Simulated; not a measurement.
# Sc_Zr in ZrO2 (P2_1/c), charge 0, part 2 of 2

Aim: the structure, spin and electronic states of Sc_Zr in ZrO2 (P2_1/c) with charge 0. The model is a cell of 96 host atoms with 1 Zr taken out and 1 Sc put in.

Plane-wave PAW DFT, r2SCAN; relaxation and single points of a defect supercell.

So far: Set-up; Relaxing the atoms, r2SCAN.

### 2. Relaxing the atoms, r2SCAN (continued)

Level of this step: plane-wave PAW DFT, r2SCAN; relaxation of all atoms of a defect supercell; PAW set soft_1.

The steps of the relaxation:

| step | energy less that of the first step (eV) | largest force component (eV/Å) |
| --- | --- | --- |
| 1 | 0.0000 | 1.6227 |
| 2 | -1.3638 | 0.8139 |
| 3 | -1.9206 | 0.4392 |
| 4 | -2.0498 | 0.2281 |
| 5 | -2.0447 | 0.1845 |
| 6 | -2.0625 | 0.1815 |
| 7 | -2.0660 | 0.0486 |
| 8 | -2.0541 | 0.1753 |
| 9 | -2.0668 | 0.0113 |

Relaxation steps 5, 8 were tried and not accepted.

The atoms that moved most (Å, from the sites as typed, ahead of the random displacement, the mean shift of all atoms taken out):

| atom | dx | dy | dz | length |
| --- | --- | --- | --- | --- |
| Sc88 | 0.016 | -0.025 | -0.023 | 0.037 |
| Zr86 | -0.016 | -0.032 | -0.010 | 0.037 |
| O77 | -0.021 | 0.027 | -0.004 | 0.035 |
| O91 | 0.021 | 0.007 | -0.026 | 0.034 |
| O93 | 0.022 | 0.020 | 0.011 | 0.031 |
| Zr63 | 0.021 | 0.021 | -0.007 | 0.030 |
| O24 | 0.006 | -0.026 | -0.009 | 0.028 |
| Zr87 | 0.018 | -0.010 | -0.019 | 0.028 |

The largest force component ends at 0.0113 eV/Å, within the tolerance of 0.02 eV/Å. The energy fell by 2.07 eV, counted from the randomly displaced start.

Neighbours of Sc88 at the end:

| atom | distance (Å) |
| --- | --- |
| O24 | 2.073 |
| O90 | 2.089 |
| O68 | 2.171 |
| O77 | 2.176 |
| O91 | 2.195 |
| O58 | 2.254 |
| O93 | 2.306 |
| Zr1 | 3.326 |

### 3. Single point on the relaxed structure

The relaxed structure is kept and the sampling changed to a 2×2×2 shifted mesh. This run also reports how far each state near the gap is spread, and the spin density at the nuclei.

The sampling is now a 2×2×2 shifted mesh.

The input, q0_M1.point/input.yaml:

```yaml
crystal:
  checkpoint: "../q0_M1.relax.run"
  host: checkpoint
basis:
  ecutwfc: 500
  xc_grid: 2
hamiltonian:
  xc: r2scan
  pseudopotentials: { kind: paw, paw: { folder: soft_1 } }
kpoints:
  mp_grid: { grid: [2, 2, 2], shift: [0.5, 0.5, 0.5] }
magnetization:
  spin_polarized: true
  initial_magnetization: 1
  spin_locking: { lock_magnetization: hard }
scf:
  occupations: { method: fermi_dirac, width: 0.01 }
  max_iter: 60
output:
  forces: true
  eigenvalues: true
  charged_corrections:
    epsilon: [[5.41, 0.0, 0.17], [0.0, 5.46, 0.0], [0.17, 0.0, 5.06]]
    static_epsilon: [[24.57, 0.0, 1.56], [0.0, 22.75, 0.0], [1.56, 0.0, 17.9]]
    defect_position: [0.638072, 0.521056, 0.60488]
  eigenstates: { localisation: true }
  populations: true
  efg: {}
  band_densities: [{ bands: [v1, v1] }, { bands: [c1, c1] }]
  write_density: true
  write_potential: true
  volumetric_format: npy
checkpoint:
  read: "../q0_M1.relax.run"
  write: "../q0_M1.point.run"
  compress: false
  write_wavefunctions: false
  write_every: 100000
```

Command:

```sh
$ dft run input.yaml --threads 8 --pin off --max-ram 15073MiB --backend cpu --events-out ev --progress --plain --runs-dir out
```

Numbers of over 12 decimals in the logs are rounded to 6 here.

The program printed:

```text
[...]
crystal.checkpoint: the structure is that of <dir>, a `relax` run, at its step 9: its result, under r2scan at a charge of 0 e; 96 atoms read, 0 with a starting moment; crystal.structure_sha256 for this input is
Zr: output.efg is read without spin–orbit coupling, which moves field gradients at and beside such atoms by some per cent and up to a factor of two; PAW files take it under magnetization.noncollinear and magnetization.spin_orbit
[...]
Crystal: 96 atoms, lattice volume = 1132.759 Å³
Basis set: ecut = 500 eV, 28759 PW (Γ), exchange–correlation on 160×160×160 points (8 copies of the dense FFT grid, shifted against one another)
Bands: 480, of which v1, the nominal top of the filled ones, is band 384 counted from 1 (383 counted from 0)
Symmetry: 1 space group operations
[...]
k-points: 4 of 8 (time reversal used)
[...]
Stability of the state it starts from, as read at its close in the collinear treatment: not read, because the mixer in use, unlike msr1, does not test its closes by its own steps (another_mixer); its run was given moments
Starting moments: Σ|m| = 1 μB on 96 of 96 sites; this step starts from the density that it was given
[...]
SCF iter  10: F=-168766.986070 eV  HF=-168766.986070 eV  |F-HF|=5.53e-10  |Δ(HF+E_count)|=   2.94e-9  Δρ=3.80e-7 (↑2.47e-7 ↓3.80e-7)  dr2=2.93e-9  dr2_τ=5.49e-11  dr2_m=1.73e-10  M=1.000 μB ∫|m|=1.319 μB  ethr=2.02e-12  ⟨swp⟩=7.0  Hψ=18453  notcnv=0
SCF 1 converged in 10 iterations: F = -168766.986070 eV  dr2 = 2.93e-9
[...]
this state was not tested for a lower state beside it, because the mixer in use, unlike msr1, does not test its closes by its own steps (another_mixer; see scf.mixing.algorithm and scf.lower_state_search)
SCF converged after 10 iterations
Magnetization: 1.0000 μB (384.0000 up, 383.0000 down)
Absolute magnetization: 1.3193 μB (∫|ρ↑−ρ↓|, with the PAW one-centre terms)
[...]
Per-site moments (μB) at R_I (Å): [(-0.00471516, 0.845974), (-0.00227744, 0.849871), (-9.31626755542731e-5, 0.847806), [... 93 left out ...]
Free energy (F): -168766.986070 eV
[...]
Internal energy: -168766.985837 eV  (E = F + TS)
E sigma→0 (E₀):  -168766.985953 eV
Entropy (-TS):   -0.000233 eV (-0.002 meV/atom)
Fermi energy:    9.897757 (↑ 12.014937, ↓ 9.894931) eV
[...]
--- Forces (eV/Å), atoms counted from 1 ---
  atom   1  Zr     0.00057928     0.00109912     0.00924832
  atom   2  Zr    -0.00513130     0.00998600    -0.00221873
  [... 21 atoms left out ...]
  atom  24  O     -0.01289391    -0.00446252    -0.00572341
  [... 33 atoms left out ...]
  atom  58  O     -0.01094698     0.00936193    -0.00047812
  [... 9 atoms left out ...]
  atom  68  O      0.00008131    -0.00391967     0.00248290
  [... 8 atoms left out ...]
  atom  77  O      0.00616993     0.00403841     0.00541494
  [... 9 atoms left out ...]
  atom  87  Zr     0.00594881    -0.01432003    -0.00743746
  atom  88  Sc    -0.00587612     0.01238627     0.00041112
  [... 1 atom left out ...]
  atom  90  O     -0.00082307    -0.00940842     0.00549997
  atom  91  O      0.00685468    -0.00345628     0.00409098
  [... 1 atom left out ...]
  atom  93  O     -0.00601742     0.00173584    -0.01179257
  [... 3 atoms left out ...]
  max |Σ_I F_I| component: 1.82e-3 eV/Å
--- PAW observables at the nuclei: V_zz in 10²¹ V/m², potentials from the cell's mean, atoms counted from 1 ---
  atom   1  Zr V_zz =    +5.702787   η = 0.0885   by run symmetry: allowed
            electrostatic potential = -5924.491066 V   contact ρ = 508398.537702 e/Å³   contact ρ_s (e/Å³): all electrons -0.062006, valence -0.069627
  [... 44 lines on atoms farther from the defect left out ...]
  atom  24  O  V_zz =    +3.036047   η = 0.4724   by run symmetry: allowed
[...]
atom  58  O  V_zz =    +0.981292   η = 0.6552   by run symmetry: allowed
[...]
atom  68  O  V_zz =    +1.203942   η = 0.7476   by run symmetry: allowed
[...]
atom  77  O  V_zz =    -2.100549   η = 0.9533   by run symmetry: allowed
[...]
atom  87  Zr V_zz =    +4.781338   η = 0.1734   by run symmetry: allowed
[...]
atom  88  Sc V_zz =    +1.930118   η = 0.1178   by run symmetry: allowed
[...]
atom  90  O  V_zz =    +3.695294   η = 0.2625   by run symmetry: allowed
[...]
atom  91  O  V_zz =    +0.956697   η = 0.9723   by run symmetry: allowed
[...]
atom  93  O  V_zz =    -1.703078   η = 0.5587   by run symmetry: allowed
[...]
--- Band table (eV; the first three rows and the last of 8) ---
[...]
[... further k-points left out ...]
--- Löwdin populations: 96 sites ---
  site symbol       q [e]    m [muB]
     0     Zr     10.4460    -0.0162
     1     Zr     10.4455    -0.0080
  [... 21 atoms left out ...]
    23      O      6.6650     0.1330
  [... 33 atoms left out ...]
    57      O      6.7413     0.0023
  [... 9 atoms left out ...]
    67      O      6.7487     0.0024
  [... 8 atoms left out ...]
    76      O      6.6726     0.0924
  [... 9 atoms left out ...]
    86     Zr     10.4463    -0.0152
    87     Sc      9.7600    -0.0160
  [... 1 atom left out ...]
    89      O      6.6625     0.1767
    90      O      6.7514     0.0024
  [... 1 atom left out ...]
    92      O      6.7480     0.0023
  [... 3 atoms left out ...]
  spilling = 0.004121 (of n_electrons = 767.000000)
--- Band densities, each state counted as filled ---
  window                                       electrons  max residual (eV)  cut levels
  bands: [v1, v1]                    1.000000 + 1.000000             4.1e-6           0
  bands: [c1, c1]                    1.000000 + 1.000000             6.8e-5           0
```

It took 6.4 min on 8 threads of Arm Neoverse V2, shared host; peak memory 11 GiB; 49 min of CPU time.

Under r2SCAN at a 2×2×2 shifted mesh the largest force component on this structure is 0.01 eV/Å.

From eigenstates.tsv, first k-point; energies on the run's zero. The participation number counts the atoms that a state is spread over, of 96; bands count from 0.

| spin | band | energy (eV) | occupation | participation | largest share on | share |
| --- | --- | --- | --- | --- | --- | --- |
| down | 377 | 9.502 | 1.00 | 30.7 | O77 | 0.10 |
| down | 378 | 9.528 | 1.00 | 41.3 | O90 | 0.04 |
| down | 379 | 9.584 | 1.00 | 31.4 | O90 | 0.09 |
| down | 380 | 9.615 | 1.00 | 52.8 | O90 | 0.05 |
| down | 381 | 9.697 | 1.00 | 32.0 | O90 | 0.07 |
| down | 382 | 9.823 | 1.00 | 20.2 | O96 | 0.07 |
| down | 383 | 9.958 | 0.00 | 15.8 | O90 | 0.14 |
| down | 384 | 14.225 | 0.00 | 62.0 | Zr4 | 0.03 |
| down | 385 | 14.320 | 0.00 | 64.7 | Zr73 | 0.03 |
| down | 386 | 14.418 | 0.00 | 62.5 | Zr4 | 0.03 |
| down | 387 | 14.525 | 0.00 | 53.2 | Zr40 | 0.04 |
| up | 378 | 9.462 | 1.00 | 60.9 | O96 | 0.03 |
| up | 379 | 9.485 | 1.00 | 45.3 | O18 | 0.05 |
| up | 380 | 9.577 | 1.00 | 59.8 | O42 | 0.03 |
| up | 381 | 9.596 | 1.00 | 35.2 | O71 | 0.05 |
| up | 382 | 9.681 | 1.00 | 21.0 | O36 | 0.07 |
| up | 383 | 9.822 | 1.00 | 20.3 | O96 | 0.06 |
| up | 384 | 14.227 | 0.00 | 61.9 | Zr4 | 0.03 |
| up | 385 | 14.321 | 0.00 | 64.5 | Zr73 | 0.03 |
| up | 386 | 14.417 | 0.00 | 62.5 | Zr4 | 0.03 |
| up | 387 | 14.525 | 0.00 | 53.0 | Zr40 | 0.04 |
| up | 388 | 14.551 | 0.00 | 45.8 | Zr28 | 0.04 |

Under r2SCAN at the first k-point of a 2×2×2 shifted mesh, the highest filled state is spin down, spread over 20 of 96 atoms, and the lowest empty one, 0.13 eV above it, is spin down, spread over 16 of 96 atoms.

Valence electrons by atom (Löwdin), nearest atoms first, with the excess over far atoms of the same element, which can also hold differences between inequivalent host sites (the log counts sites from 0):

| atom | distance from the centre (Å) | electrons | excess |
| --- | --- | --- | --- |
| Sc88 | 0.04 | 9.760 | - |
| O90 | 2.06 | 6.662 | -0.065 |
| O24 | 2.08 | 6.665 | -0.062 |
| O68 | 2.17 | 6.749 | 0.021 |
| O77 | 2.19 | 6.673 | -0.055 |
| O91 | 2.20 | 6.751 | 0.024 |
| O93 | 2.28 | 6.748 | 0.021 |
| O58 | 2.29 | 6.741 | 0.014 |

The largest moments in the atoms' spheres: O90 0.15, O24 0.12, O77 0.08, O48 0.07, O66 0.06, O89 0.06 μB.

Contact couplings A = (2/3) μ0 ge μB gN μN ρs / (2S h), for each element's most abundant magnetic isotope:

| atom | isotope | distance from the centre (Å) | contact spin density (e/Å³) | A (MHz) |
| --- | --- | --- | --- | --- |
| O90 | 17O | 2.06 | 0.168 | -15.1 |
| O24 | 17O | 2.08 | 0.131 | -11.8 |
| O77 | 17O | 2.19 | 0.0868 | -7.8 |
| O48 | 17O | 4.47 | 0.0779 | -7.0 |
| O89 | 17O | 3.77 | 0.0748 | -6.7 |
| O66 | 17O | 3.97 | 0.0737 | -6.6 |
| O11 | 17O | 3.73 | 0.0723 | -6.5 |
| Sc88 | 45Sc | 0.04 | -0.0403 | -6.5 |
| O35 | 17O | 4.58 | 0.0573 | -5.1 |
| O23 | 17O | 3.73 | 0.0525 | -4.7 |

Spin density in the ab plane at fractional z = 0.605, through the centre, with atoms of Zr and O and Sc within 0.45 Å of it.

Values in e/Å³, 13 rows by 16 columns, each cell a mean:
```
0.00 0.00 0.00 0.00 0.00 0.00 0.01 0.07 0.00 0.00 0.00 0.00 0.00 0.00 0.00 0.00
0.00 0.00 0.00 0.00 0.00 0.00 0.00 0.02 0.01 0.00 0.00 0.00 0.00 0.00 0.00 0.00
0.00 0.00 0.00 0.00 0.00 0.00 0.00 0.00 0.00 0.00 0.00 0.00 0.00 0.00 0.00 0.00
0.00 0.00 0.00 0.00 0.00 0.00 0.00 0.00 0.02 0.01 0.00 0.00 0.00 0.00 0.00 0.00
0.00 0.00 0.00 0.00 0.00 0.00 0.00 0.00 0.01 0.01 0.00 0.00 0.00 0.00 0.00 0.00
0.00 0.00 0.00 0.00 0.00 0.00 0.00 0.00 0.00 0.00 0.00 0.00 0.00 0.00 0.00 0.00
0.00 0.00 0.00 0.00 0.00 0.00 0.01 0.04 0.00 0.00 0.00 0.00 0.00 0.00 0.00 0.00
0.00 0.00 0.00 0.00 0.00 0.00 0.02 0.10 0.01 0.00 0.00 0.00 0.00 0.00 0.00 0.00
0.00 0.00 0.00 0.00 0.00 0.00 0.00 0.01 0.01 0.00 0.00 0.00 0.00 0.00 0.00 0.00
0.00 0.00 0.00 0.00 0.00 0.00 0.00 0.00 0.00 0.00 0.00 0.00 0.00 0.00 0.00 0.00
0.00 0.00 0.00 0.00 0.00 0.00 0.00 0.00 0.01 0.01 0.00 0.00 0.00 0.00 0.00 0.00
0.00 0.00 0.00 0.00 0.00 0.00 0.00 0.00 0.00 0.00 0.00 0.00 0.00 0.00 0.00 0.00
0.00 0.00 0.00 0.00 0.00 0.00 0.00 0.00 0.00 0.00 0.00 0.00 0.00 0.00 0.00 0.00
```
Columns run along a (10.3 Å), rows up along b (10.5 Å). Atoms in or near the plane, at fractional coordinates: Zr at (0.36, 0.27), Zr at (0.14, 0.02), O at (0.47, 0.41), Zr at (0.36, 0.77), Zr at (0.14, 0.52), O at (0.47, 0.92), Zr at (0.86, 0.27), Zr at (0.64, 0.02), O at (0.97, 0.42), Zr at (0.86, 0.77), Sc at (0.64, 0.52), O at (0.96, 0.92).

Valence density in the ab plane at fractional z = 0.605, through the centre, with atoms of Zr and O and Sc within 0.45 Å of it. It is the smooth field of the valence electrons, not physical close to the nuclei.

Ten even steps from '_' (0.0 e/Å³) to '@' (7.7 e/Å³), each cell a mean:
```
..__..--==::______________........::----..____________..::
--..____________________::++++::____________________..==**
::______________________::====..____________________..--==
____________________..........__________________....__....
________________..--==--..____________________::----::____
________________..--====..____________________::====::____
__________________::::::______________________..::::..____
....__________________________..__________________________
....__________________________..__________________________
______..::..________________________....__________________
____::==++==..____________________--##**::________________
____--++++==..__________________..++@@@@--________________
..__..--==::______________....____::++==..____________..::
--..____________________::++++..____________________..==**
::______________________::====..____________________..--==
____________________........____________________..........
________________..--==--..____________________::----::____
________________..--====..____________________::====::____
__________________::::::______________________..::::..____
....________________________....__________________________
....__________________________..__________________________
______..::..______________________..::..__________________
____::==++--..__________________..--++==::________________
____--++++==..__________________..==++++--________________
```
Columns run along a (10.3 Å), rows up along b (10.5 Å). Atoms in or near the plane, at fractional coordinates: Zr at (0.36, 0.27), Zr at (0.14, 0.02), O at (0.47, 0.41), Zr at (0.36, 0.77), Zr at (0.14, 0.52), O at (0.47, 0.92), Zr at (0.86, 0.27), Zr at (0.64, 0.02), O at (0.97, 0.42), Zr at (0.86, 0.77), Sc at (0.64, 0.52), O at (0.96, 0.92).

Electrostatic potential energy in the ab plane at fractional z = 0.605, through the centre, with atoms of Zr and O and Sc within 0.45 Å of it. With pseudopotentials it is smooth inside the atoms' cores, unlike the true potential.

Values in eV, 13 rows by 16 columns, each cell a mean:
```
 -1 -13 -25  -5  11  14  11 -11  -2 -12 -25  -6  11  14  11 -12
  5  13  12  13  10   3   2 -11   4  13  12  13  10   4   3 -11
 15  16  16  12  -6 -36 -28   5  15  16  16  12  -6 -36 -28   5
 13  16  15  12  -2 -27 -20   7  13  16  15  12  -3 -29 -21   7
  7   9   6  10  11   9  11  14   8  11   9  12  12   9  10  14
  7 -24 -37 -14  11  15  16  16  11 -12 -28  -6  12  16  16  16
  3 -30 -42 -20  10  15  15   8   7 -20 -38 -12  11  15  15   7
 -5   5  -1   8  12  12   6 -22  -4   9   4  10  12  12   6 -22
 14  16  15  13   3 -18 -12   3  13  16  15  13   2 -19 -12   3
 15  16  15  12  -9 -40 -32   3  15  16  15  12  -9 -40 -32   4
  8  13  13  12   7  -4  -1  11   8  13  13  12   7  -4   0  11
 10  -4 -14   2  12  14  15  15  10  -3 -14   1  12  14  15  15
  4 -36 -45 -23  10  15  16  15   5 -34 -45 -26   9  15  16  15
```
Columns run along a (10.3 Å; values clipped at the 3rd and 97th percentile), rows up along b (10.5 Å). Atoms in or near the plane, at fractional coordinates: Zr at (0.36, 0.27), Zr at (0.14, 0.02), O at (0.47, 0.41), Zr at (0.36, 0.77), Zr at (0.14, 0.52), O at (0.47, 0.92), Zr at (0.86, 0.27), Zr at (0.64, 0.02), O at (0.97, 0.42), Zr at (0.86, 0.77), Sc at (0.64, 0.52), O at (0.96, 0.92).

From the caveats of place-levels on the r2SCAN run of this state at a 2×2×2 shifted mesh, each cut to its opening words:

- charge 0 (1 μB): flagged: stability check not made

### 4. Outcome

| Property | Result |
| --- | --- |
| charge | 0 |
| total moment | 1.00 μB, locked in the input |
| energy gained in the first finished relaxation of this state as set up | 2.07 eV, from the randomly displaced start |
| largest displacement from the ideal sites | 0.04 Å |
| neighbours of Sc88 | O 2.07, O 2.09, O 2.17, O 2.18, O 2.20, O 2.25, O 2.31 Å |
| move of Sc88 off its site | 0.04 Å |
| highest filled state at the first k-point | spin down, spread over 20 of 96 atoms |
| lowest empty state at the first k-point | 0.13 eV above it, spin down, spread over 16 of 96 atoms |
| largest moment in an atom's sphere | 0.15 μB on O90 |
| largest contact hyperfine coupling | -15.1 MHz (17O, O90) |

In words: At charge 0 the cell relaxes by 2.07 eV from its start (a figure that depends in part on that start) in its first finished relaxation; after the last one (r2SCAN) atoms stand up to 0.04 Å from the ideal sites; at the first k-point the highest filled state is spread over 20 of 96 atoms and the lowest empty one lies 0.13 eV above it. place-levels (r2SCAN) holds charge 0 at 1 μB, and puts (+1/0) at -0.04 eV (with band filling) and (0/−1) at 0.05 eV above the valence top, with a gap of 4.16 eV. The energy fell by 2.067 eV from the randomly displaced start; against the sites as typed, Sc88 ends farthest off, by 0.04 Å, once the mean shift is taken out. Keep in mind: r2SCAN makes the gap too small and tends to spread out bound carriers.

[Logs are printed without paths, hosts, clocks, repeated set-up lines and the standing remarks that a program may print on its own settings, such as how far it seeks lower states.]

[Hosts, paths, dates, database ids (printed as entryN), source tags and the programs' standing remarks are cut or masked in the printed files.]

[A defect's name tells the site on which it was built; relaxed atoms can leave that site.]

[For some hosts the program warned that the k-mesh of the response run may be too coarse for force constants and the static dielectric constant; such warnings are not shown here.]
